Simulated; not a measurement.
# Ti_Al (−1) in a 72-atom cell of AlN (P6_3mc), part 2 of 2

How does the lattice of AlN (P6_3mc) respond to Ti_Al at charge −1, and which states lie at the filling edge? The model is a cell of 72 host atoms with 1 Al taken out and 1 Ti put in.

Plane-wave PAW DFT, r2SCAN; relaxation and single points of a defect supercell at fixed charge in a uniform background.

So far: Set-up; Relaxing the atoms, r2SCAN.

## Step 2: Relaxing the atoms, r2SCAN (continued)

Level of this step: plane-wave PAW DFT, r2SCAN; relaxation of all atoms of a defect supercell at fixed charge in a uniform background; PAW set soft_1.

Step by step:

```csv
step,energy less that of the first step (eV),largest force component (eV/Å)
1,0.0000,3.5389
2,-2.0397,1.8264
3,-2.8883,1.4250
4,-3.0904,0.3327
5,-3.1115,0.2025
6,-3.1175,0.0844
7,-3.1217,0.0585
8,-3.1230,0.0265
9,-3.1231,0.0109
```

The atoms that moved most (Å, from the sites as typed, ahead of the random displacement, the mean shift of all atoms taken out):

```csv
atom,dx,dy,dz,length
Ti34,0.178,0.093,-0.147,0.249
N35,0.104,-0.110,-0.125,0.196
N43,-0.044,0.146,-0.122,0.195
N11,-0.115,-0.059,0.011,0.129
Al66,-0.008,-0.090,0.057,0.107
N40,-0.019,-0.018,0.103,0.106
Al58,-0.078,0.043,0.055,0.104
Al33,0.027,-0.029,-0.078,0.087
```

The largest force component ends at 0.0109 eV/Å, within the tolerance of 0.02 eV/Å. The energy fell by 3.12 eV, counted from the randomly displaced start.

Neighbours of Ti34 at the end:

```csv
atom,distance (Å)
N35,1.928
N43,1.944
N40,2.161
N11,2.167
Al58,2.858
Al66,2.863
N36,2.918
Al33,2.977
Al41,2.983
```

## Step 3: Single point on the relaxed structure

The relaxed structure is kept and the sampling changed to a 2×2×2 shifted mesh. This run also reports how far each state near the gap is spread.

The sampling is now a 2×2×2 shifted mesh.

File qm1.point/input.yaml:

```yaml
crystal:
  checkpoint: "../qm1.relax.run"
  host: checkpoint
total_charge: -1
basis:
  ecutwfc: 500
  xc_grid: 2
hamiltonian:
  xc: r2scan
  pseudopotentials: { kind: paw, paw: { folder: soft_1 } }
kpoints:
  mp_grid: { grid: [2, 2, 2], shift: [0.5, 0.5, 0.5] }
scf:
  occupations: { method: fermi_dirac, width: 0.01 }
  max_iter: 100
output:
  forces: true
  eigenvalues: true
  charged_corrections:
    epsilon: [4.49, 4.49, 4.72]
    static_epsilon: [8.15, 8.15, 9.65]
    defect_position: [0.444444, 0.555556, 0.499602]
  eigenstates: { localisation: true }
  populations: true
  band_densities: [{ bands: [v1, v1] }, { bands: [c1, c1] }]
  write_density: true
  write_potential: true
  volumetric_format: npy
checkpoint:
  read: "../qm1.relax.run"
  write: "../qm1.point.run"
  compress: false
  write_wavefunctions: false
  write_every: 100000
```

Launch:

```bash
$ dft run input.yaml --threads 4 --pin off --max-ram 7536MiB --backend cpu --events-out ev --progress --plain --runs-dir out
```

Numbers of over 12 decimals in the logs are rounded to 6 here.

The log of the run:

```text
[...]
crystal.checkpoint: the structure is that of <dir>, a `relax` run, at its step 9: its result, under r2scan at a charge of -1 e; 72 atoms read, 0 with a starting moment; crystal.structure_sha256 for this input is
[...]
Crystal: 72 atoms, lattice volume = 748.907 Å³
Basis set: ecut = 500 eV, 18913 PW (Γ), exchange–correlation on 144×144×150 points (8 copies of the dense FFT grid, shifted against one another)
Bands: 221, of which v1, the nominal top of the filled ones, is band 149 counted from 1 (148 counted from 0)
Symmetry: 1 space group operations
[...]
k-points: 4 of 8 (time reversal used)
[...]
Stability of the state it starts from, as read at its close in the unpolarized treatment: not read negative (Ritz values of 1 − χ₀K, real part plus size of imaginary part, from 1.1 to 1.7, by its mixing steps under no symmetry)
[...]
SCF iter   8: F=-35375.811809 eV  HF=-35375.811809 eV  |F-HF|=2.13e-9  |Δ(HF+E_count)|=   7.40e-9  Δρ=9.38e-7  dr2=5.46e-9  dr2_τ=3.53e-10  ethr=3.36e-11  ⟨swp⟩=10.2  Hψ=4534  notcnv=0
SCF 1 converged in 8 iterations: F = -35375.811809 eV  dr2 = 5.46e-9
[...]
SCF converged after 8 iterations
Free energy (F): -35375.811809 eV
[...]
Internal energy: -35375.811809 eV  (E = F + TS)
E sigma→0 (E₀):  -35375.811809 eV
Fermi energy:    11.684145 eV
[...]
--- Forces (eV/Å), atoms counted from 1 ---
  atom   1  Al     0.03178093    -0.00324817    -0.03278496
  atom   2  Al    -0.03027754     0.00335286    -0.01705649
  [... 6 atoms left out ...]
  atom   9  Al     0.04353164    -0.01665465    -0.04248040
  [... 1 atom left out ...]
  atom  11  N      0.03283863    -0.06824278     0.13221579
  [... 22 atoms left out ...]
  atom  34  Ti    -0.06424923     0.14870250    -0.12959243
  atom  35  N      0.07894695    -0.03497706     0.05591366
  atom  36  N     -0.03048621     0.03140473     0.02112972
  [... 3 atoms left out ...]
  atom  40  N     -0.04865798     0.00494915     0.03164408
  [... 2 atoms left out ...]
  atom  43  N      0.04881633    -0.06828741     0.01196530
  [... 1 atom left out ...]
  atom  45  Al     0.01471179    -0.02049829    -0.01566375
  [... 12 atoms left out ...]
  atom  58  Al    -0.00348573    -0.02595432    -0.00961537
  [... 7 atoms left out ...]
  atom  66  Al     0.01267089     0.03689780    -0.02080542
  [... 6 atoms left out ...]
  max |Σ_I F_I| component: 6.86e-3 eV/Å
[...]
F Makov-Payne    = n/a  (the rows are of the electrons' constant alone; dft place-levels tells what screens the charge)
[...]
--- Band table (eV) ---
[...]
[... further k-points left out ...]
--- Löwdin populations: 72 sites ---
  site symbol       q [e]
     0     Al      1.8722
     1     Al      1.8971
  [... 6 atoms left out ...]
     8     Al      1.8967
  [... 1 atom left out ...]
    10      N      6.0825
  [... 22 atoms left out ...]
    33     Ti     10.9555
    34      N      6.0090
    35      N      6.0648
  [... 3 atoms left out ...]
    39      N      6.0373
  [... 2 atoms left out ...]
    42      N      6.0149
  [... 1 atom left out ...]
    44     Al      1.8938
  [... 12 atoms left out ...]
    57     Al      1.9864
  [... 7 atoms left out ...]
    65     Al      1.9854
  [... 6 atoms left out ...]
  spilling = 0.008506 (of n_electrons = 298.000000)
--- Band densities, each state counted as filled ---
  window                                       electrons  max residual (eV)  cut levels
  bands: [v1, v1]                               2.000000             1.9e-9           0
  bands: [c1, c1]                               2.000000             1.5e-4           0
```

The job ended after 85 s (4 threads of Arm Neoverse V1, shared host; peak memory 4.1 GiB).

Reading the cycles: dr2 is the Hartree energy of the density residual (eV), the measure of convergence; HF is the Harris–Foulkes estimate of the energy, which meets the free energy F at convergence.

Under r2SCAN at a 2×2×2 shifted mesh the largest force component on this structure is 0.15 eV/Å, so it isn't at rest in these settings.

From eigenstates.tsv, first k-point; energies on the run's zero. The participation number counts the atoms that a state is spread over, of 72; bands count from 0.

```csv
spin,band,energy (eV),occupation,participation,largest share on,share
both,143,6.608,2.00,40.6,N19,0.05
both,144,6.652,2.00,38.8,N67,0.06
both,145,6.791,2.00,28.0,N35,0.10
both,146,6.816,2.00,33.4,N11,0.09
both,147,6.889,2.00,15.4,N11,0.17
both,148,11.391,2.00,3.6,Ti34,0.52
both,149,11.993,0.00,3.1,Ti34,0.56
both,150,12.060,0.00,2.8,Ti34,0.59
both,151,12.284,0.00,2.6,Ti34,0.61
both,152,12.555,0.00,5.1,Ti34,0.43
both,153,13.053,0.00,64.3,Al1,0.03
```

Under r2SCAN at the first k-point of a 2×2×2 shifted mesh, the highest filled state is spread over 4 of 72 atoms, and the lowest empty one, 0.60 eV above it, is spread over 3 of 72 atoms.

Löwdin populations of the atoms near the centre, and their excess over far atoms of the same element, which can also hold differences between inequivalent host sites (the log counts sites from 0):

```csv
atom,distance from the centre (Å),electrons,excess
Ti34,0.24,10.956,-
N40,2.01,6.037,-0.039
N11,2.01,6.083,0.006
N43,2.06,6.015,-0.062
N35,2.06,6.009,-0.068
Al66,3.02,1.985,0.113
Al58,3.03,1.986,0.114
Al9,3.04,1.897,0.024
```

Smooth density of the highest filled band in the ac plane at fractional y = 0.556, through the centre, with atoms of Al and N and Ti within 0.45 Å of it.

Values in units of 1e-1 Å⁻³, 13 rows by 16 columns, each cell a mean:
```
0.0 0.0 0.0 0.0 0.0 0.0 0.0 0.0 0.0 0.0 0.0 0.0 0.0 0.0 0.0 0.0
0.0 0.0 0.0 0.0 0.0 0.0 0.0 0.0 0.0 0.0 0.0 0.0 0.0 0.0 0.0 0.0
0.0 0.0 0.0 0.0 0.0 0.1 0.0 0.0 0.1 0.1 0.0 0.0 0.0 0.1 0.1 0.0
0.0 0.0 0.0 0.0 0.0 0.1 0.3 0.3 0.2 0.0 0.0 0.1 0.1 0.1 0.0 0.0
0.0 0.0 0.0 0.0 0.0 0.0 0.1 0.1 0.1 0.2 0.2 0.1 0.3 0.1 0.0 0.0
0.0 0.0 0.0 0.0 0.1 0.2 1.1 0.9 1.3 1.1 0.6 0.2 0.0 0.0 0.0 0.0
0.0 0.0 0.0 0.0 0.0 0.1 2.7 6.5 2.5 0.5 0.4 0.1 0.0 0.0 0.0 0.0
0.0 0.0 0.0 0.0 0.0 0.2 2.4 2.1 1.3 0.1 0.0 0.0 0.0 0.0 0.0 0.0
0.0 0.0 0.0 0.0 0.0 0.0 0.1 0.0 0.0 0.0 0.0 0.0 0.0 0.0 0.0 0.0
0.0 0.0 0.0 0.0 0.0 0.0 0.0 0.0 0.0 0.0 0.0 0.0 0.0 0.0 0.0 0.0
0.0 0.0 0.0 0.0 0.0 0.0 0.0 0.0 0.0 0.0 0.0 0.0 0.0 0.0 0.0 0.0
0.0 0.0 0.0 0.0 0.0 0.0 0.0 0.0 0.0 0.0 0.0 0.0 0.0 0.0 0.0 0.0
0.0 0.0 0.0 0.0 0.0 0.0 0.0 0.0 0.0 0.0 0.0 0.0 0.0 0.0 0.0 0.0
```
Columns run along a (9.3 Å), rows up along c (10.0 Å). Atoms in or near the plane, at fractional coordinates: Al at (0.11, 0.50), N at (0.11, 0.19), Al at (0.11, 0.00), N at (0.11, 0.69), Ti at (0.47, 0.49), N at (0.44, 0.19), Al at (0.44, 0.00), N at (0.44, 0.70), Al at (0.77, 0.51), N at (0.78, 0.19), Al at (0.78, 0.00), N at (0.78, 0.70).

Smooth density of the lowest empty band in the ac plane at fractional y = 0.556, through the centre, with atoms of Al and N and Ti within 0.45 Å of it.

Ten steps, logarithmic in the rise over the least value, from '0' (0.00 Å⁻³) to '9' (0.80 Å⁻³), each cell a mean:
```
00000000000000000000000000
00000000000000000000000000
00000000000000000000000000
00000000000000000000000000
00000000000000000000000000
00000000111001000000000000
00000000011211000001000000
00000000001210000001100000
00000000000000010000000000
00000000122112211100000000
00000001235655421110000000
00000001147997322110000000
00000000014898521100000000
00000000013577531000000000
00000000012113321000000000
00000000000001211000000000
00000000000000111000000000
00000000000000000000000000
00010000000000000000000000
00000000000000000000000000
00000000000000000000000000
00000000000000000000000000
00000000000000000000000000
00000000000000000000000000
```
Columns run along a (9.3 Å), rows up along c (10.0 Å). Atoms in or near the plane, at fractional coordinates: Al at (0.11, 0.50), N at (0.11, 0.19), Al at (0.11, 0.00), N at (0.11, 0.69), Ti at (0.47, 0.49), N at (0.44, 0.19), Al at (0.44, 0.00), N at (0.44, 0.70), Al at (0.77, 0.51), N at (0.78, 0.19), Al at (0.78, 0.00), N at (0.78, 0.70).

Electrostatic potential energy in the ac plane at fractional y = 0.556, through the centre, with atoms of Al and N and Ti within 0.45 Å of it. With pseudopotentials it is smooth inside the atoms' cores, unlike the true potential.

Ten even steps from '_' (-35 eV) to '@' (11 eV), each cell a mean:
```
##**%%%%**##@@@@@@**##@@%%**##@@@@%%**##@@%%**%%@@@@
@@##******%%@@@@@@%%******##@@@@@@@@##******##@@@@@@
@@@@%%%%@@@@@@@@@@@@%%%%%%@@@@@@@@@@@@%%%%%%@@@@@@@@
@@@@@@@@@@@@@@@@@@@@@@@@@@@@@@@@@@@@@@@@@@@@@@@@@@@@
@@@@@@@@@@@@%%%%%%@@@@@@@@@@@@%%##%%@@@@@@@@@@%%%%%%
%%%%##**%%%%######%%##++**%%%%****%%%%##++##%%%%####
%%++..__--%%%%##%%%%::____++%%####%%##::__..##%%####
@@++____--%%@@%%@@%%--__..**@@@@%%@@##..__..##@@@@@@
@@%%====##@@@@@@@@@@%%****@@@@@@@@@@@@**==**@@@@@@@@
@@%%####%%@@@@@@@@@@@@%%%%%%@@@@@@@@%%##**##@@@@@@@@
%%**####**##@@@@@@@@**--::==##@@@@%%**##%%**##@@@@@@
####@@@@##**@@@@@@##::____..==%%@@##**@@@@%%**%%@@@@
##**%%%%**##@@@@@@##::______==%%@@%%**%%%%**##@@@@@@
@@##****##%%@@@@@@%%++::..--**@@@@@@##****##%%@@@@@@
@@@@%%%%@@@@@@@@@@@@%%##**##%%@@@@@@@@@@%%@@@@@@@@@@
@@@@@@@@@@@@@@@@@@@@@@@@@@@@@@@@@@@@@@@@@@@@@@@@@@@@
@@@@@@@@@@@@%%##%%@@@@@@@@@@@@%%%%@@@@@@@@@@@@%%##%%
%%%%##**%%%%##**##%%%%**##%%%%####%%@@%%##%%%%##**##
%%++..__--%%%%##%%%%--__..++%%####%%##::__::##%%####
@@==____::%%@@@@@@%%::____++@@%%%%@@##..__..##@@@@@@
@@%%====##@@@@@@@@@@##==++%%@@@@@@@@%%++--++%%@@@@@@
@@%%####%%@@@@@@@@@@%%####%%@@@@@@@@%%######%%@@@@@@
%%**####**##@@@@@@##**##****%%@@@@%%##**##****%%@@@@
##**@@@@##**@@@@%%**##@@@@**##@@@@%%**%%@@%%**%%@@@@
```
Columns run along a (9.3 Å; values clipped at the 3rd and 97th percentile), rows up along c (10.0 Å). Atoms in or near the plane, at fractional coordinates: Al at (0.11, 0.50), N at (0.11, 0.19), Al at (0.11, 0.00), N at (0.11, 0.69), Ti at (0.47, 0.49), N at (0.44, 0.19), Al at (0.44, 0.00), N at (0.44, 0.70), Al at (0.77, 0.51), N at (0.78, 0.19), Al at (0.78, 0.00), N at (0.78, 0.70).

From the caveats of place-levels on the r2SCAN run of this state at a 2×2×2 shifted mesh, each cut to its opening words:

- charge −1: its displacements don't fall off away from the defect: farther atoms stand 0.018 Å off the host's places

## Step 4: Results

```json
{
 "charge": "−1",
 "total moment": "none, the run has no spin polarisation",
 "energy over the lowest state of this charge, uncorrected": "0.81 eV",
 "energy gained in the first finished relaxation of this state as set up": "3.12 eV, from the randomly displaced start",
 "largest displacement from the ideal sites": "0.25 Å",
 "neighbours of Ti34": "N 1.93, N 1.94, N 2.16, N 2.17, Al 2.86, Al 2.86, N 2.92 Å",
 "correction by place-levels, image charge and alignment (r2SCAN)": "0.07 eV",
 "move of Ti34 off its site": "0.25 Å",
 "highest filled state at the first k-point": "spread over 4 of 72 atoms",
 "lowest empty state at the first k-point": "0.60 eV above it, spread over 3 of 72 atoms"
}
```

At charge −1 the cell relaxes by 3.12 eV from its start (a figure that depends in part on that start) in its first finished relaxation; after the last one (r2SCAN) atoms stand up to 0.25 Å from the ideal sites; at the first k-point the highest filled state is spread over 4 of 72 atoms and the lowest empty one lies 0.60 eV above it. place-levels (r2SCAN) holds charge −1 at 2 μB (lowest) and 0 μB (0.77 eV over the lowest), and puts (0/−1) at 4.48 eV above the valence top, with a gap of 4.88 eV. Another run of this charge, with another spin or start, lies 0.81 eV lower under r2SCAN at a 2×2×2 shifted mesh, so this is not the ground state. The energy fell by 3.123 eV from the randomly displaced start; against the sites as typed, Ti34 ends farthest off, by 0.25 Å, once the mean shift is taken out. Keep in mind: r2SCAN makes the gap too small and tends to spread out bound carriers; force components of up to 0.15 eV/Å remain in a run at the final settings.

[Logs are printed without paths, hosts, clocks, repeated set-up lines and the standing remarks that a program may print on its own settings, such as how far it seeks lower states.]

[Hosts, paths, dates, database ids (printed as entryN), source tags and the programs' standing remarks are cut or masked in the printed files.]

[A defect's name tells the site on which it was built; relaxed atoms can leave that site.]

[For some hosts the program warned that the k-mesh of the response run may be too coarse for force constants and the static dielectric constant; such warnings are not shown here.]
